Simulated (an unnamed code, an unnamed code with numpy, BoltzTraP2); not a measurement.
# CdCl2: polar coupling, polarons and model mobilities

Estimate the carrier mobilities of CdCl2 from masses, dielectric constants, phonons and deformation potentials. The cell was relaxed beforehand at this level; its volume lies 1.2 % over that of the starting entry.

Program: the unnamed code. Level of theory: DFT PBEsol, scalar-relativistic, plane waves, PAW. Results are calculated unless marked as measured.

## (1) The starting structure

Symmetry: P-4m2, No. 115, tetragonal system. Conventional cell: a = 3.986 Å, b = 3.986 Å, c = 5.658 Å, α = 90.00°, β = 90.00°, γ = 90.00°. Nearest to Cd lie 4 Cl at 2.47 Å. Nearest to Cl lie 2 Cd at 2.47 Å. Farther neighbours and most contacts between anions are not listed.

## (2) Tight relaxation

The runs that follow take small differences, which need a base closer to rest than an ordinary relaxation gives.

File input.yaml:

```yaml
crystal:
  lattice:
    - [3.9862648113, 0.0, 0.0]
    - [0.0, 3.9862648113, 0.0]
    - [0.0, 0.0, 5.6575248077]
  atoms:
    - { symbol: Cd, position: [0.5, 0.5, 0.5] }
    - { symbol: Cl, position: [0.0, 0.5, 0.2423533279] }
    - { symbol: Cl, position: [0.5, 0.0, 0.7576466721] }
kpoints:
  mp_grid: { grid: [6, 6, 4] }
hamiltonian:
  xc: pbesol
scf:
  occupations: { method: fixed }
output:
  forces: true
  stress: true
  eigenvalues: true
relax:
  adjacent_minimum: "off"
  f_tol: 0.001
  max_steps: 60
  cell: { stress_tol: 0.01 }
```

Run with:

```sh
dft run input.yaml --threads 2 --pin off --max-ram 5120MiB --backend cpu --events-out ev --progress --plain --runs-dir out
```

Numbers of over 12 decimals in the logs are rounded to 6 here.

The log of the run:

```text
Engine: dft, aarch64-unknown-linux-gnu
Pseudopotentials: kind: paw
Pseudopotential: Cd, paw, valence charge 20, recommended cutoff 420 eV (normal), Cd.paw
Pseudopotential: Cl, paw, valence charge 7, recommended cutoff 420 eV (normal), Cl.paw
Functional definition: PBEsol
  exchange = pbesol_x
  correlation = pbesol_c
Crystal: 3 atoms, lattice volume = 89.900 Å³
[...]
F+E_penalty+E_count = -10308.68689419 eV   max|allowed force component| = 2.680e-4 eV/Å   (the final SCF, on the basis selected at the relaxed cell)
  cell:  # Å, volume = 89.8998 Å³
    - [3.9862648113, 0.0, 0.0]
    - [0.0, 3.9862648113, 0.0]
    - [0.0, 0.0, 5.6575248077]
  atoms:
    - { symbol: Cd, position: [0.500000, 0.500000, 0.5] }
    - { symbol: Cl, position: [0.0, 0.500000, 0.2423533279] }
    - { symbol: Cl, position: [0.500000, 0.0, 0.757647] }
[key lines of the parts left out:]
SCF converged after 6 iterations
Free energy (F): -10308.686894 eV
Fermi energy:    1.894968 eV
P = ⅓ Tr σ = 0.0011 GPa (0.011 kbar)
```

Wall time 5.5 s (2 threads of Arm Neoverse V2, shared host); peak memory 0.38 GiB; 11 s of CPU time.

Little changed from the start: no atom moved by 0.005 Å and no cell edge by 0.1 %.

This step gave:

```yaml
free_energy: -10308.6869 eV
pressure: 0.001121 GPa
energy_per_atom: -3436.2290 eV
volume_per_atom: 29.97 Å³
vbm_k: 0, 0, 0
cbm_k: 0, 0, 0
gap_on_the_ground_state_mesh: 3.123 eV
direct_gap_on_the_ground_state_mesh: 3.123 eV
```

## (3) Curvature at the band edges

The curvature is taken from levels at small steps around each extremum, in 13 directions and at two step lengths.

input.yaml, the sections that differ from step 2:

```yaml
scf:
  occupations: { method: gaussian, width: 0.01 }
  n_extra_bands: 9
output:
  eigenvalues: true
  eigenstates:
    kpoints:
      - [0.0, 0.0, 0.0]
      - [0.00507547, 0.0, 0.0]
      - [0.0, 0.00507547, 0.0]
      - [0.0, 0.0, 0.007203384]
      - [0.003588899, 0.003588899, 0.0]
      - [0.003588899, -0.003588899, 0.0]
      - [0.003588899, 0.0, 0.005093562]
      - [0.003588899, 0.0, -0.005093562]
      [... 98 more points cut here ...]
checkpoint:
  read: start.run
  write: ck
  compress: false
  write_wavefunctions: false
  write_every: 100000
# crystal, kpoints, hamiltonian: as in step 2
# relax: removed
```

The log of the run:

```text
Warning: checkpoint.read: basis.xc_grid differs: saved 2, current 1 (points along each axis for each point of the dense box; where the key is left out runs that use forces, runs that use the stress, dielectric runs by a finite field, finite-displacement phonons, runs of phonons.displacement_patterns under a GGA or a meta-GGA, phonons by method: dfpt, dielectric runs by the response, runs on support functions, runs on [...]
[...]
--- Band table (eV; the first three rows and the last of 30) ---
  k-point 0: bands = [... 13 lower, 0.6827, 1.7909, 1.8950, 1.8950, 5.0178, 7.8684, 10.2531, 11.4923, ... 5 higher]
  k-point 1: bands = [... 13 lower, 0.7700, 1.4412, 1.7926, 1.7926, 5.5732, 7.8904, 10.4904, 11.6144, ... 5 higher]
  k-point 2: bands = [... 13 lower, 0.8785, 1.1017, 1.6692, 1.6692, 6.2140, 7.7666, 10.9974, 11.5659, ... 5 higher]
  k-point 29: bands = [... 13 lower, 0.5192, 0.5192, 0.8181, 1.0718, 8.1380, 9.2112, 9.2112, 11.8669, ... 5 higher]
[key lines of the parts left out:]
SCF converged after 3 iterations
Free energy (F): -10308.686918 eV
Fermi energy:    3.456404 eV
```

It took 10 s on 2 threads; peak memory 0.37 GiB.

Numbers from this step:

```
gap                             : 3.123 eV
least direct gap at the extrema : 3.123 eV
```

Principal masses from central differences at 0.008 and 0.03 1/Å; none where several bands meet, where no mass tensor could be fitted or where the gap at the point is too small for a parabola. Band extrema:

| band | point | k1 | k2 | k3 | valleys in the zone | degeneracy | E - E_VBM (eV) | direct gap there (eV) | m1 (m_e) | m2 (m_e) | m3 (m_e) | DOS mass of one valley (m_e) | conductivity mass (m_e) | non-parabolicity (1/eV) |
| --- | --- | --- | --- | --- | --- | --- | --- | --- | --- | --- | --- | --- | --- | --- |
| conduction | Γ | 0 | 0 | 0 | 1 | 1 | 3.123 | 3.123 | 0.389 | 0.389 | 0.43 | 0.402 | 0.402 | - |
| valence | Γ | 0 | 0 | 0 | 1 | 2 | 0 | 3.123 | - | - | - | - | - | - |

The refined gap is 3.123 eV, within a few meV of the value on the ground-state mesh.

## (4) Deformation potentials

Levels of different cells share no zero. Differences between bands need none; single edges are taken against the potential at the nuclei and a deep semicore band.

This step: DFT PBEsol, scalar-relativistic, plane waves, PAW (unnamed code with numpy post-processing).

Numbers from this step:

```yaml
modulus_for_uniform_scaling_voigt: 8.6 GPa
conduction_volume_potential: 0.187 eV, from the deepest semicore band
valence_volume_potential: -1.084 eV, from the deepest semicore band
longitudinal_constants: 31, 31, 3.5 GPa, along x, y and z of the run's Cartesian frame, ions relaxed
effective_acoustic_potentials: 0.99, 1.27 eV, electrons and holes, as the scattering model takes them: the volume part, with a shear part where a uniaxial potential or b and d were obtained; below cubic symmetry the r.m.s. over the strain directions that were run, each counted once
bulk_modulus: 3.5 GPa
volume_deformation_potential_of_the_gap: 1.271 eV, dE_gap/dlnV
```

Central differences at +-0.005; hydro per unit volume strain; mean over a degenerate set; potential at the nuclei: smooth potential under a Gaussian of 0.2 Å, mean over atoms; neither reference gives absolute potentials. Deformation, by row:

| strain | band | point | kx (Å⁻¹) | ky (Å⁻¹) | kz (Å⁻¹) | dE/d(strain), from the electrostatic potential at the nuclei (eV) | the same from the deepest semicore band (eV) | lowest branch less the mean (eV) | highest branch less the mean (eV) |
| --- | --- | --- | --- | --- | --- | --- | --- | --- | --- |
| hydro | conduction | Γ | 0 | 0 | 0 | -0.158 | 0.187 | - | - |
| hydro | valence | Γ | 0 | 0 | 0 | -1.43 | -1.084 | 0 | 0 |
| xx | conduction | Γ | 0 | 0 | 0 | -0.822 | -0.345 | - | - |
| xx | valence | Γ | 0 | 0 | 0 | -1.627 | -1.149 | -1.016 | 1.016 |
| zz | conduction | Γ | 0 | 0 | 0 | 1.269 | 1.354 | - | - |
| zz | valence | Γ | 0 | 0 | 0 | -1.032 | -0.947 | 0 | 0 |

One per cent more volume, by uniform scaling, moves the gap of 3.12 eV by +13 meV.

## (5) Zone-centre phonons and dielectric response

The response to fields and displacements at Γ gives ε∞, the Born charges and the optical modes.

This step: DFT PBEsol, scalar-relativistic, plane waves, PAW (unnamed code).

input.yaml, the sections that differ from step 3:

```yaml
scf:
  occupations: { method: fixed }
output:
  eigenvalues: true
phonons:
  method: dfpt
  dielectric: true
  rigid_motions: translations
# crystal, kpoints, hamiltonian: as in step 3
# checkpoint: removed
```

The log of the run:

```text
[...]
Crystal: 3 atoms, lattice volume = 89.900 Å³
Basis set: ecut = 420 eV, 1763 PW (Γ), exchange–correlation on 54×54×80 points (8 copies of the dense FFT grid, shifted against one another)
Bands: 21, of which v1, the nominal top of the filled ones, is band 17 counted from 1 (16 counted from 0)
Symmetry: 8 space group operations
k-points: 76 of 144 (irreducible under 1 space group operation, time reversal used)
[...]
optical modes at Γ + LO–TO along q̂ = [1.0000, 0.0000, 0.0000]:
      ω (cm⁻¹)  modes    IR ((D/Å)²/amu)
[...]
optical modes at Γ + LO–TO along q̂ = [0.0000, 1.0000, 0.0000]:
      ω (cm⁻¹)  modes    IR ((D/Å)²/amu)
[...]
optical modes at Γ + LO–TO along q̂ = [0.0000, 0.0000, 1.0000]:
      ω (cm⁻¹)  modes    IR ((D/Å)²/amu)
         46.37      2             0.9912
        214.29      1             0.0000
        236.87      2             5.3852
        251.22      1             1.2804
[key lines of the parts left out:]
SCF converged after 9 iterations
Free energy (F): -10308.686894 eV
Fermi energy:    1.894968 eV
```

It took 64 s on 2 threads; peak memory 0.8 GiB.

Numbers from this step:

| Property | Result |
| --- | --- |
| point group | -42m |

ε∞:

```
3.13 0.00 0.00
0.00 3.13 0.00
0.00 0.00 2.79
```

ε₀ (ions relaxed, fixed cell):

```
9.74 0.00 0.00
0.00 9.74 0.00
0.00 0.00 3.38
```

Born charge (rows field, columns displacement) (e), principal values of the symmetric part by kind of site:

| atom | atoms with these values | low | middle | high | mean |
| --- | --- | --- | --- | --- | --- |
| Cd1 | 1 | 1.55 | 2.28 | 2.28 | 2.04 |
| Cl2 | 2 | -1.72 | -0.78 | -0.56 | -1.02 |

In full for Cl2:

```
-1.72  0.00  0.00
 0.00 -0.56  0.00
 0.00  0.00 -0.78
```

Transverse modes. Infrared lines, with heights relative to the strongest:

| position (cm⁻¹) | label | IR intensity ((D/A)^2/amu), degenerate modes summed, relative |
| --- | --- | --- |
| 46 | E | 18 |
| 214 | A1 | 0.0 |
| 229 | B2 | 24 |
| 237 | E | 100 |

No LO-TO term; unit eigenvectors of the mass-weighted matrix. Modes at Γ, with each element's share of the kinetic energy:

| mode | frequency (cm⁻¹) | symmetry | Cd % | Cl % |
| --- | --- | --- | --- | --- |
| 1 | 0.0 | - | 61 | 39 |
| 2 | 0.0 | - | 61 | 39 |
| 3 | 0.0 | - | 61 | 39 |
| 4 | 46.4 | E | 19 | 81 |
| 5 | 46.4 | E | 19 | 81 |
| 6 | 214.3 | A1 | 0 | 100 |
| 7 | 228.6 | B2 | 39 | 61 |
| 8 | 236.9 | E | 19 | 81 |
| 9 | 236.9 | E | 19 | 81 |

Displacements in mode 4 (46.4 cm⁻¹), the largest set to 1:
```
Cd1 -0.28 -0.21  0.00
Cl2 -0.12  0.76  0.00
Cl3  1.00 -0.09  0.00
```

Displacements in mode 8 (236.9 cm⁻¹), the largest set to 1:
```
Cd1 -0.28  0.00  0.00
Cl2  1.00  0.00  0.00
Cl3 -0.12  0.00  0.00
```

The ions raise the dielectric constant from 3.02 to 7.62, as means over the axes. At Γ itself the modes leave out the LO-TO term; with it the longitudinal polar modes lie above their transverse partners.

## (6) Models fed with these numbers

The masses and dielectric data now enter closed formulas: Feynman's polaron for polar coupling, and, with the potentials and the stiffness, relaxation times for acoustic, polar and impurity scattering.

This step: DFT PBEsol, scalar-relativistic, plane waves, PAW (unnamed code with numpy post-processing).

This step gave:

```
electron hydrogenic level : 94.2 meV, effective-mass donor or acceptor, conductivity mass and static constant
electron bohr radius      : 10 Å
```

Parabolic valleys; elastic rates added, polar scattering with in-scattering (Rode's ladder). Electrons at 300 K, model:

| n = N_ionised (cm^-3) | mobility (cm²/Vs) | \|S\| (uV/K) | conductivity (S/cm) | power factor (uW/cm K²) |
| --- | --- | --- | --- | --- |
| 1.00e15 | 35.3 | 960 | 0.00565 | 0.00521 |
| 1.00e16 | 35.1 | 762 | 0.0562 | 0.0326 |
| 1.00e17 | 34 | 567 | 0.544 | 0.175 |
| 1.00e18 | 31 | 378 | 4.97 | 0.711 |
| 1.00e19 | 29.2 | 200 | 46.8 | 1.87 |
| 1.00e20 | 34.1 | 66 | 547 | 2.35 |

Isotropic Froehlich model, one effective LO mode; binding, v, w, mass and radius near 0 K, while the mobility takes v and w at 300 K. Polarons, by row:

| carrier | Froehlich alpha | alpha hw (meV) | Feynman binding energy (meV) | v | w | model mass v²/w² (band masses) | radius (Å) | Hellwarth mobility at 300 K (cm²/Vs) |
| --- | --- | --- | --- | --- | --- | --- | --- | --- |
| electron | 2.9 | 75.4 | 79 | 3.36 | 2.52 | 1.78 | 27.3 | 18.4 |
| hole | 8.01 | 208 | 254 | 7.72 | 1.38 | 31.5 | 4.38 | 0.256 |

300 K, model. Mobility, electron, mobility against carriers:

| carriers (cm^-3) | mobility, electron, mobility (cm²/Vs) |
| --- | --- |
| 1.0e15 | 35.3 |
| 1.0e16 | 35.1 |
| 1.0e17 | 34 |
| 1.0e18 | 31 |
| 1.0e19 | 29.2 |
| 1.0e20 | 34.1 |

Models at n = N_ionised = 1e16 cm^-3; no intervalley or optical deformation scattering. Electron mobility against temperature; values in cm²/Vs:

| temperature (K) | Hellwarth polaron | acoustic | polar optical | impurity | total |
| --- | --- | --- | --- | --- | --- |
| 100 | 76.4 | 69200 | 385 | 5930 | 325 |
| 150 | 36.2 | 37700 | 117 | 9380 | 111 |
| 200 | 25.6 | 24500 | 63.4 | 13100 | 61.8 |
| 300 | 18.4 | 13300 | 35.4 | 21400 | 35.1 |
| 400 | 15.6 | 8650 | 27 | 30600 | 26.9 |
| 500 | 14 | 6190 | 23 | 40400 | 22.9 |
| 700 | 12.1 | 3740 | 18.8 | 61900 | 18.7 |

Models at n = N_ionised = 1e16 cm^-3; no intervalley or optical deformation scattering. Hole mobility, Hellwarth polaron against temperature:

| temperature (K) | hole mobility, Hellwarth polaron (cm²/Vs) |
| --- | --- |
| 100 | 1.65 |
| 150 | 0.549 |
| 200 | 0.336 |
| 300 | 0.256 |
| 400 | 0.254 |
| 500 | 0.263 |
| 700 | 0.28 |

Formulas: α = (e²/4πε₀ħ)(1/ε∞ − 1/ε₀)√(m/2ħω) with the density-of-states mass of one valley; Feynman's variational v and w at temperature (Ōsaka), with Hellwarth's mobility on the conductivity mass; acoustic rate ∝ D² kT g(E)/C; Brooks–Herring impurities; elastic rates added at each energy, and the polar term solved with its in-scattering on Rode's ladder of energies E ± ħω; hydrogenic level 13.6 eV · m/ε₀² on the conductivity mass. The relaxation-time rows were computed again from the same inputs, since a first pass had left out the in-scattering and read low.

The models took:

| Property | Result |
| --- | --- |
| masses from | DFT PBEsol, scalar-relativistic, plane waves, PAW  |
| coupling from | DFT PBEsol, scalar-relativistic, plane waves, PAW  |
| ε∞ | 3.019  |
| ε static | 7.618  |
| LO energy | 25.98 meV, effective (Hellwarth-Biaggio B) |
| longitudinal modulus | 21.9 GPa |
| potential reference | deepest semicore band  |
| electron DOS mass | 0.402 m_e, one valley and band |
| electron conductivity mass | 0.402 m_e |
| electron valleys or bands | 1  |
| electron deformation potential | 0.99 eV (0.5 at least) |
| hole DOS mass | 3.06 m_e, one valley and band |
| hole conductivity mass | 2.54 m_e |
| hole valleys or bands | 2  |

## (7) Outcome

| Property | Result |
| --- | --- |
| electron polaron | α = 2.9, binding 79 meV, Hellwarth mobility (polar modes) 18.4 cm²/Vs at 300 K |
| hole polaron | α = 8.01, binding 254 meV, Hellwarth mobility (polar modes) 0.256 cm²/Vs at 300 K |
| electron mobility, model, 300 K, 1e17 cm⁻³ | 34 cm²/Vs |
| electron hydrogenic level | 94.2 meV, effective-mass donor or acceptor, conductivity mass and static constant |
| electron bohr radius | 10 Å |

The relaxation-time mobilities include in-scattering, computed again from the inputs after a first pass without it. The electron couples with intermediate strength. The hole couples strongly (α over 6): the continuum model fails near the lattice spacing, and a small polaron is likely. No relaxation-time mobility is given for the hole: its polar coupling is too strong for a scattering picture. The continuum model cannot tell whether a carrier traps itself on a few atoms, as holes do in many halides and oxides. The polaron radius of the hole lies under the size of the cell, where the continuum picture fails. Two models stand side by side: the polaron model dresses the carrier and counts polar modes alone, while the relaxation-time model keeps the bare mass and adds acoustic and impurity scattering, so their mobilities need not agree. Hellwarth's formula also reads low where kT is well under the phonon energy, by about 3kT/2ħω. For electrons at 300 K and 1e16 cm⁻³ the polar optical scattering limits the model's mobility. These are closed-form models on parabolic, isotropic bands, good for trends. They leave out intervalley, optical deformation and piezoelectric scattering, so where polar coupling is weak the mobilities can be several times too high, for holes up to ten times. Semilocal functionals usually give gaps that are too small, and light masses that are too light along with them. Spin–orbit coupling is left out, which can shift and split bands of the heavier elements.

[Launcher and loader lines and one remark on files are left out of these logs.]

[Logs are printed without paths, hosts, clocks, repeated set-up lines and the standing remarks that a program may print on its own settings, such as how far it seeks lower states.]

[Hosts, paths, dates, database ids (printed as entryN), source tags and the programs' standing remarks are cut or masked in the printed files.]
